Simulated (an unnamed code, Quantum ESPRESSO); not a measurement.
# H4C (I-43m): third-order response, part 2 of 4

Which lines does H4C (I-43m) show in Raman and infrared spectra?

Quantum ESPRESSO 8.0 development, patched; DFT LDA, scalar-relativistic, plane waves, PseudoDojo norm-conserving pseudopotentials.

So far. Step 2 (A probe with smearing): A gap of 7.3 eV opens on this mesh, so the crystal is taken as an insulator; the start stands at 0.49 GPa. The relaxed cell has a = 4.246 Å (conventional setting).

## (4) Relaxing the cell and atoms

A variable-cell run keeps the plane waves of its start, so its end shows a stress on a fresh basis; a second run from that cell removes it.

relax.in

```
&control
   calculation = 'vc-relax'
   prefix = 'x'
   outdir = './tmp'
   pseudo_dir = './pseudo'
   tprnfor = .true.
   tstress = .true.
   forc_conv_thr = 2.0d-05
   etot_conv_thr = 1.0d-07
   nstep = 40
/
&system
   ibrav = 0
   nat = 5
   ntyp = 2
   ecutwfc = 74.0
   occupations = 'fixed'
   nbnd = 6
/
&electrons
   conv_thr = 1.0d-11
   mixing_beta = 0.7
   electron_maxstep = 100
/
&ions
/
&cell
   press_conv_thr = 0.2
/
ATOMIC_SPECIES
 H       1.0080  H.upf
 C      12.0110  C.upf
CELL_PARAMETERS angstrom
     2.123082837    2.123082837    2.123082837
    -2.123082837    2.123082837    2.123082837
    -2.123082837   -2.123082837    2.123082837
ATOMIC_POSITIONS crystal
 H      0.000000000   0.000000000   0.299156220
 H      0.000000000   0.700843780   0.000000000
 H      0.700843780   0.299156220   0.700843780
 H      0.299156220   0.000000000   0.000000000
 C      0.000000000   0.000000000   0.000000000
K_POINTS automatic
 6 6 6 0 0 0
```

Run with:

```bash
$ OMP_NUM_THREADS=1 mpirun -n 4 pw.x -nk 4 -in relax.in > relax.out
```

The log of the run:

```text
[banners, grids, parts of the stress and lines that vanish by symmetry left out]
[banner, memory and clock lines left out]
Program PWSCF v.8.0dev

[...]
kinetic-energy cutoff     =      74.0000  Ry
     charge density cutoff     =     296.0000  Ry
     scf convergence threshold =      1.0E-11
[...]
energy convergence thresh.=      1.0E-07
     force convergence thresh. =      2.0E-05
     press convergence thresh. =      2.0E-01
     Exchange-correlation= SLA-PW-NOGX-NOGC
                           (   1   4   0   0   0   0   0)
[...]
24 Sym. Ops. (no inversion) found
[...]
number of k points=    16
[...]
End of self-consistent calculation
[...]
highest occupied, lowest unoccupied level (ev):    -4.3105    3.2869
!    total energy              =     -16.72575485 Ry
[...]
convergence has been achieved in  14 iterations
[...]
atom    1 type  1   force =    -0.00003086   -0.00003086    0.00003086
     atom    2 type  1   force =     0.00003086   -0.00003086   -0.00003086
     atom    3 type  1   force =    -0.00003086    0.00003086   -0.00003086
     atom    4 type  1   force =     0.00003086    0.00003086    0.00003086
     atom    5 type  2   force =     0.00000000   -0.00000000    0.00000000
     Total force =     0.000107     Total SCF correction =     0.000000
[...]
total   stress  (Ry/bohr**3)                   (kbar)     P=       -1.88
[...]
number of bfgs steps    =   0
[...]
CELL_PARAMETERS (angstrom)
[...]
ATOMIC_POSITIONS (crystal)
H                0.0000000000        0.0000000000        0.2991639130
H                0.0000000000        0.7008360870        0.0000000000
H                0.7008360870        0.2991639130        0.7008360870
H                0.2991639130       -0.0000000000        0.0000000000
[...]
New effective cutoffs (rho, wfc):  295.73   74.03
[...]
End of self-consistent calculation
[...]
highest occupied, lowest unoccupied level (ev):    -4.3069    3.2950
!    total energy              =     -16.72575749 Ry
[...]
convergence has been achieved in   7 iterations
[...]
atom    1 type  1   force =    -0.00025504   -0.00025504    0.00025504
     atom    2 type  1   force =     0.00025504   -0.00025504   -0.00025504
     atom    3 type  1   force =    -0.00025504    0.00025504   -0.00025504
     atom    4 type  1   force =     0.00025504    0.00025504    0.00025504
     atom    5 type  2   force =     0.00000000   -0.00000000    0.00000000
     Total force =     0.000883     Total SCF correction =     0.000001
[...]
total   stress  (Ry/bohr**3)                   (kbar)     P=       -1.19
[...]
number of bfgs steps    =   1
[...]
CELL_PARAMETERS (angstrom)
[...]
ATOMIC_POSITIONS (crystal)
[...]
New effective cutoffs (rho, wfc):  296.01   74.11
[...]
End of self-consistent calculation
[...]
highest occupied, lowest unoccupied level (ev):    -4.2995    3.3069
!    total energy              =     -16.72576110 Ry
[...]
convergence has been achieved in   6 iterations
[...]
atom    1 type  1   force =    -0.00040698   -0.00040698    0.00040698
     atom    2 type  1   force =     0.00040698   -0.00040698   -0.00040698
     atom    3 type  1   force =    -0.00040698    0.00040698   -0.00040698
     atom    4 type  1   force =     0.00040698    0.00040698    0.00040698
[...]
total   stress  (Ry/bohr**3)                   (kbar)     P=        0.76
[...]
number of bfgs steps    =   5
[...]
highest occupied, lowest unoccupied level (ev):    -4.1896    3.4479
!    total energy              =     -16.72578762 Ry
[...]
convergence has been achieved in   9 iterations
[...]
Total force =     0.001024     Total SCF correction =     0.000000
[...]
total   stress  (Ry/bohr**3)                   (kbar)     P=        0.84
[...]
number of bfgs steps    =   6
[...]
highest occupied, lowest unoccupied level (ev):    -4.1867    3.4493
!    total energy              =     -16.72578819 Ry
[...]
convergence has been achieved in   8 iterations
[...]
Total force =     0.000530     Total SCF correction =     0.000000
[...]
total   stress  (Ry/bohr**3)                   (kbar)     P=        0.47
[...]
number of bfgs steps    =   7
[...]
New effective cutoffs (rho, wfc):  299.38   74.95
[...]
highest occupied, lowest unoccupied level (ev):    -4.1877    3.4456
!    total energy              =     -16.72578843 Ry
[...]
convergence has been achieved in   8 iterations
[...]
Total force =     0.000005     Total SCF correction =     0.000000
[...]
total   stress  (Ry/bohr**3)                   (kbar)     P=        0.01
[...]
number of bfgs steps    =   8
[...]
small trust_radius: resetting bfgs history
[...]
CELL_PARAMETERS (angstrom)
[...]
ATOMIC_POSITIONS (crystal)
[...]
New effective cutoffs (rho, wfc):  299.38   74.95
[...]
End of self-consistent calculation
[...]
highest occupied, lowest unoccupied level (ev):    -4.1877    3.4456
!    total energy              =     -16.72578843 Ry
[...]
convergence has been achieved in   5 iterations
[...]
atom    3 type  1   force =     0.00000124   -0.00000124    0.00000124
     atom    4 type  1   force =    -0.00000124   -0.00000124   -0.00000124
     atom    5 type  2   force =     0.00000000   -0.00000000    0.00000000
     Total force =     0.000004     Total SCF correction =     0.000000
[...]
total   stress  (Ry/bohr**3)                   (kbar)     P=        0.01
[...]
bfgs converged in  10 scf cycles and   9 bfgs steps
[...]
End of BFGS Geometry Optimization
     Final enthalpy           =     -16.7257884343 Ry
     File ./tmp/x.bfgs deleted, as requested
[...]
CELL_PARAMETERS (angstrom)
[...]
ATOMIC_POSITIONS (crystal)
[...]
H                0.3010696174       -0.0000000000        0.0000000000
C                0.0000000000       -0.0000000000        0.0000000000
[...]
Final scf calculation at the relaxed structure.
[...]
kinetic-energy cutoff     =      74.0000  Ry
     charge density cutoff     =     296.0000  Ry
     scf convergence threshold =      1.0E-13
[...]
press convergence thresh. =      2.0E-01
     Exchange-correlation= SLA-PW-NOGX-NOGC
                           (   1   4   0   0   0   0   0)
[...]
24 Sym. Ops. (no inversion) found
[...]
number of k points=    16
[...]
End of self-consistent calculation
[...]
highest occupied, lowest unoccupied level (ev):    -4.1877    3.4455
!    total energy              =     -16.72572513 Ry
[...]
convergence has been achieved in  14 iterations
[...]
atom    1 type  1   force =    -0.00000699   -0.00000699    0.00000699
     atom    2 type  1   force =     0.00000699   -0.00000699   -0.00000699
     atom    3 type  1   force =    -0.00000699    0.00000699   -0.00000699
     atom    4 type  1   force =     0.00000699    0.00000699    0.00000699
     atom    5 type  2   force =    -0.00000000    0.00000000   -0.00000000
     Total force =     0.000024     Total SCF correction =     0.000000
[...]
total   stress  (Ry/bohr**3)                   (kbar)     P=       -0.30
[...]
XML data file, charge density, pseudopotentials, collected wavefunctions
```

Relaxation path:

| step | energy less that of the first step (eV) | largest force (eV/Å) | pressure (GPa) | volume (Å³) |
| --- | --- | --- | --- | --- |
| 1 | 0.0000 | 0.0014 | -0.19 | 38.28 |
| 2 | 0.0000 | 0.0114 | -0.12 | 38.24 |
| 3 | -0.0001 | 0.0181 | -0.06 | 38.19 |
| 4 | -0.0002 | 0.0230 | -0.01 | 38.10 |
| 5 | -0.0003 | 0.0255 | 0.04 | 37.98 |
| 6 | -0.0004 | 0.0238 | 0.08 | 37.80 |
| 7 | -0.0004 | 0.0132 | 0.08 | 37.54 |
| 8 | -0.0005 | 0.0068 | 0.05 | 37.53 |
| 9 | -0.0005 | 0.0001 | 0.00 | 37.54 |
| 10 | -0.0005 | 0.0001 | 0.00 | 37.54 |
| 11 | 0.0004 | 0.0003 | -0.03 | 37.54 |

| conventional cell, symmetrised | before | after | change |
| --- | --- | --- | --- |
| a (Å) | 4.246 | 4.219 | -0.6 % |
| b (Å) | 4.246 | 4.219 | -0.6 % |
| c (Å) | 4.246 | 4.219 | -0.6 % |
| volume (Å³/atom) | 7.66 | 7.51 | -1.9 % |

The last row of the table of steps is pw.x's closing run on a basis chosen anew for the final cell, so its energy can jump.

This step gave:

* volume per atom: 7.509 Å³
* pressure: -0.03 GPa
* gap on the k-mesh: 7.633 eV

The volume changes by -1.9 % from the cell with which this run began.

## (5) Self-consistent run for the response

Perturbation theory inherits every error of the wavefunctions, so the threshold is set near the limit of the arithmetic. With a gap, occupations are fixed, which also allows the response to an electric field.

scf.in

```
&control
   calculation = 'scf'
   prefix = 'x'
   outdir = './tmp'
   pseudo_dir = './pseudo'
   tprnfor = .true.
   tstress = .true.
/
&system
   ibrav = 0
   nat = 5
   ntyp = 2
   ecutwfc = 74.0
   occupations = 'fixed'
   nbnd = 6
/
&electrons
   conv_thr = 1.0d-12
   mixing_beta = 0.7
   electron_maxstep = 100
/
ATOMIC_SPECIES
 H       1.0080  H.upf
 C      12.0110  C.upf
CELL_PARAMETERS angstrom
     2.109415809    2.109415809    2.109415809
    -2.109415809    2.109415809    2.109415809
    -2.109415809   -2.109415809    2.109415809
ATOMIC_POSITIONS crystal
 H      0.000000000   0.000000000   0.301069617
 H      0.000000000   0.698930383   0.000000000
 H      0.698930383   0.301069617   0.698930383
 H      0.301069617   0.000000000   0.000000000
 C      0.000000000   0.000000000   0.000000000
K_POINTS automatic
 8 8 8 0 0 0
```

Run with:

```bash
$ OMP_NUM_THREADS=1 mpirun -n 4 pw.x -nk 4 -in scf.in > scf.out
```

The log of the run:

```text
[banners, grids, parts of the stress and lines that vanish by symmetry left out]
[banner, memory and clock lines left out]
Program PWSCF v.8.0dev

[...]
kinetic-energy cutoff     =      74.0000  Ry
     charge density cutoff     =     296.0000  Ry
     scf convergence threshold =      1.0E-12
[...]
Exchange-correlation= SLA-PW-NOGX-NOGC
                           (   1   4   0   0   0   0   0)
[...]
24 Sym. Ops. (no inversion) found
[...]
number of k points=    29
[...]
c_bands: 1 eigenvalues not converged on the other pools
[...]
End of self-consistent calculation
[...]
highest occupied, lowest unoccupied level (ev):    -4.1877    3.4455
!    total energy              =     -16.72572626 Ry
[...]
convergence has been achieved in  15 iterations
[...]
atom    1 type  1   force =    -0.00000919   -0.00000919    0.00000919
     atom    2 type  1   force =     0.00000919   -0.00000919   -0.00000919
     atom    3 type  1   force =    -0.00000919    0.00000919   -0.00000919
     atom    4 type  1   force =     0.00000919    0.00000919    0.00000919
     atom    5 type  2   force =    -0.00000000    0.00000000    0.00000000
     Total force =     0.000032     Total SCF correction =     0.000000
[...]
total   stress  (Ry/bohr**3)                   (kbar)     P=       -0.31
[...]
XML data file, charge density, pseudopotentials, collected wavefunctions
```

Read from the output:

```yaml
pressure: -0.031 GPa
```

The cell stands at -0.031 GPa, close enough for phonons.

## (6) Linear response at Γ

At q = 0 one unit cell holds all displacements; symmetry groups them into irreducible representations that are solved one by one. The response to a field gives ε∞ and the Born charges, which polar modes need. Third-order response adds the Raman tensors.

ph.in

```
phonons
&inputph
   prefix = 'x'
   outdir = './tmp'
   fildyn = 'g.dyn'
   tr2_ph = 1.0d-18
   epsil = .true.
   lraman = .true.
   elop = .true.
/
0.000000000000 0.000000000000 0.000000000000
```

Run with:

```bash
$ OMP_NUM_THREADS=1 mpirun -n 4 ph.x -nk 4 -in ph.in > ph.out
```

The log of the run:

```text
[banners, grids, parts of the stress and lines that vanish by symmetry left out]
[banner, memory and clock lines left out]
Program PHONON v.8.0dev

[...]
(   1q-points):
[...]
Exchange-correlation= PW
                           (   1   4   0   0   0   0   0)
[...]
kinetic-energy cut-off    =      74.0000  Ry
     charge density cut-off    =     296.0000  Ry
     convergence threshold     =      1.0E-18
[...]
Exchange-correlation= PW
                           (   1   4   0   0   0   0   0)
[...]
q = (   0.0000000   0.0000000   0.0000000 )
     25 Sym.Ops. (with q -> -q+G )
     G cutoff =  357.4171  (  21769 G-vectors)     FFT grid: ( 40, 40, 40)
     number of k points=    29
[...]
Mode symmetry, T_d (-43m)  point group:
[...]
Dielectric constant
[...]
End of electric fields calculation
          Dielectric constant in cartesian axis
          (       2.231627054      -0.000000000      -0.000000000 )
          (      -0.000000000       2.231627054      -0.000000000 )
          (      -0.000000000       0.000000000       2.231627054 )
          Effective charges (d Force / dE) in cartesian axis without acoustic sum rule applied (asr)
           atom    1  H     Mean Z*:        0.07045
      Ex  (        0.07045       -0.03397        0.03397 )
      Ey  (       -0.03397        0.07045        0.03397 )
      Ez  (        0.03397        0.03397        0.07045 )
           atom    2  H     Mean Z*:        0.07045
      Ex  (        0.07045        0.03397        0.03397 )
      Ey  (        0.03397        0.07045       -0.03397 )
      Ez  (        0.03397       -0.03397        0.07045 )
           atom    3  H     Mean Z*:        0.07045
      Ex  (        0.07045        0.03397       -0.03397 )
      Ey  (        0.03397        0.07045        0.03397 )
      Ez  (       -0.03397        0.03397        0.07045 )
           atom    4  H     Mean Z*:        0.07045
      Ex  (        0.07045       -0.03397       -0.03397 )
      Ey  (       -0.03397        0.07045       -0.03397 )
      Ez  (       -0.03397       -0.03397        0.07045 )
           atom    5  C     Mean Z*:       -0.28157
      Ex  (       -0.28157        0.00000       -0.00000 )
      Ey  (        0.00000       -0.28157        0.00000 )
      Ez  (       -0.00000        0.00000       -0.28157 )
          Effective charges Sum: Mean:        0.00023
[...]
Effective charges (d Force / dE) in cartesian axis with asr applied:
           atom    1  H     Mean Z*:        0.07040
[...]
atom    2  H     Mean Z*:        0.07040
[...]
atom    3  H     Mean Z*:        0.07040
[...]
atom    4  H     Mean Z*:        0.07040
[...]
atom    5  C     Mean Z*:       -0.28162
[...]
Dielectric constant from finite-differences
          (       2.231601466       0.000000000      -0.000000000 )
          (       0.000000000       2.231601466       0.000000000 )
          (      -0.000000000       0.000000000       2.231601466 )
[...]
(       0.000000000      -0.000000000       0.000000000 )
          (      -0.000000000       0.000000000       0.242415482 )
          (       0.000000000       0.242415482       0.000000000 )
          (      -0.000000000       0.000000000       0.242415482 )
          (       0.000000000      -0.000000000       0.000000000 )
          (       0.242415482       0.000000000      -0.000000000 )
          (       0.000000000       0.242415482       0.000000000 )
          (       0.242415482       0.000000000      -0.000000000 )
[...]
(       0.000000000      -0.000000000       0.000000000 )
          (      -0.637154329       0.000000000      -0.000000000 )
          (       0.000000000      -0.637154329       0.000000000 )
          (      -0.637154329       0.000000000      -0.000000000 )
          (       0.000000000      -0.000000000       0.000000000 )
[...]
Representation #   1 mode #   1
[...]
End of self-consistent calculation
     Convergence has been achieved
     Representation #   2 modes #   2   3
[...]
End of self-consistent calculation
     Convergence has been achieved
     Representation #   3 modes #   4   5   6
[...]
End of self-consistent calculation
     Convergence has been achieved
     Representation #   4 modes #   7   8   9
[...]
End of self-consistent calculation
     Convergence has been achieved
     Representation #   5 modes #  10  11  12
[...]
End of self-consistent calculation
     Convergence has been achieved
     Representation #   6 modes #  13  14  15
[...]
End of self-consistent calculation
     Convergence has been achieved
[...]
Dielectric constant in cartesian axis
          (       2.231627054      -0.000000000      -0.000000000 )
          (      -0.000000000       2.231627054      -0.000000000 )
          (      -0.000000000       0.000000000       2.231627054 )
          Effective charges (d Force / dE) in cartesian axis without acoustic sum rule applied (asr)
           atom    1  H     Mean Z*:        0.07045
      Ex  (        0.07045       -0.03397        0.03397 )
      Ey  (       -0.03397        0.07045        0.03397 )
      Ez  (        0.03397        0.03397        0.07045 )
           atom    2  H     Mean Z*:        0.07045
      Ex  (        0.07045        0.03397        0.03397 )
      Ey  (        0.03397        0.07045       -0.03397 )
      Ez  (        0.03397       -0.03397        0.07045 )
           atom    3  H     Mean Z*:        0.07045
      Ex  (        0.07045        0.03397       -0.03397 )
      Ey  (        0.03397        0.07045        0.03397 )
      Ez  (       -0.03397        0.03397        0.07045 )
           atom    4  H     Mean Z*:        0.07045
      Ex  (        0.07045       -0.03397       -0.03397 )
      Ey  (       -0.03397        0.07045       -0.03397 )
      Ez  (       -0.03397       -0.03397        0.07045 )
           atom    5  C     Mean Z*:       -0.28157
      Ex  (       -0.28157        0.00000       -0.00000 )
      Ey  (        0.00000       -0.28157        0.00000 )
      Ez  (       -0.00000        0.00000       -0.28157 )
          Effective charges Sum: Mean:        0.00023
[...]
Effective charges (d Force / dE) in cartesian axis with asr applied:
           atom    1  H     Mean Z*:        0.07040
[...]
atom    2  H     Mean Z*:        0.07040
[...]
atom    3  H     Mean Z*:        0.07040
[...]
atom    4  H     Mean Z*:        0.07040
[...]
atom    5  C     Mean Z*:       -0.28162
[...]
q = (    0.000000000   0.000000000   0.000000000 )
[...]
freq (    1) =      -0.049125 [THz] =      -1.638646 [cm-1]
     freq (    2) =      -0.049125 [THz] =      -1.638646 [cm-1]
     freq (    3) =      -0.049125 [THz] =      -1.638646 [cm-1]
     freq (    4) =       6.553646 [THz] =     218.606086 [cm-1]
     freq (    5) =       6.553646 [THz] =     218.606086 [cm-1]
     freq (    6) =       6.553646 [THz] =     218.606086 [cm-1]
     freq (    7) =      37.079546 [THz] =    1236.840515 [cm-1]
     freq (    8) =      37.079546 [THz] =    1236.840515 [cm-1]
     freq (    9) =      37.079546 [THz] =    1236.840515 [cm-1]
     freq (   10) =      42.995375 [THz] =    1434.171334 [cm-1]
     freq (   11) =      42.995375 [THz] =    1434.171334 [cm-1]
     freq (   12) =      87.260977 [THz] =    2910.712894 [cm-1]
     freq (   13) =      91.630275 [THz] =    3056.456977 [cm-1]
     freq (   14) =      91.630275 [THz] =    3056.456977 [cm-1]
     freq (   15) =      91.630275 [THz] =    3056.456977 [cm-1]
[...]
Mode symmetry, T_d (-43m)  point group:
     freq (   1-   3) =         -1.6  [cm-1]   --> T_2  G_15 P_4   I+R
     freq (   4-   6) =        218.6  [cm-1]   --> T_1  G_25 P_5
     freq (   7-   9) =       1236.8  [cm-1]   --> T_2  G_15 P_4   I+R
     freq (  10-  11) =       1434.2  [cm-1]   --> E    G_12 P_3   R
     freq (  12-  12) =       2910.7  [cm-1]   --> A_1  G_1  P_1   R
     freq (  13-  15) =       3056.5  [cm-1]   --> T_2  G_15 P_4   I+R
```

Read from the output:

```
miss of the charge sum rule                                       : 2.30e-4 e
largest acoustic frequency at the zone centre before the sum rule : -1.64 cm⁻¹
highest optical zone-centre mode (no LO-TO term)                  : 3056 cm⁻¹
lowest optical zone-centre mode                                   : 218.6 cm⁻¹
mean high-frequency dielectric constant                           : 2.232
largest Born charge in size (third of the trace)                  : 0.2816 e
```

Born charge (rows field, columns displacement), before the sum rule (e), principal values of the symmetric part by kind of site:

| atom | atoms with these values | low | middle | high | mean |
| --- | --- | --- | --- | --- | --- |
| H1 | 4 | 0.0024 | 0.1044 | 0.1044 | 0.0704 |
| C5 | 1 | -0.2816 | -0.2816 | -0.2816 | -0.2816 |

In full for H1:

```
 0.0704 -0.0340  0.0340
-0.0340  0.0704  0.0340
 0.0340  0.0340  0.0704
```

High-frequency dielectric tensor:

```
2.23 0.00 0.00
0.00 2.23 0.00
0.00 0.00 2.23
```

The acoustic modes at Γ come out as far as 1.6 cm⁻¹ from zero, where they should vanish, a small numerical error; the Born charges miss their sum rule by 2.3e-4 e, which is good.

(Part 2 of 4 ends here.)

[Host names and launcher messages were left out of these logs when they were recorded.]

[Logs are printed without paths, hosts, clocks, repeated set-up lines and the standing remarks that a program may print on its own settings, such as how far it seeks lower states.]

[Hosts, paths, dates, database ids (printed as entryN), source tags and the programs' standing remarks are cut or masked in the printed files.]
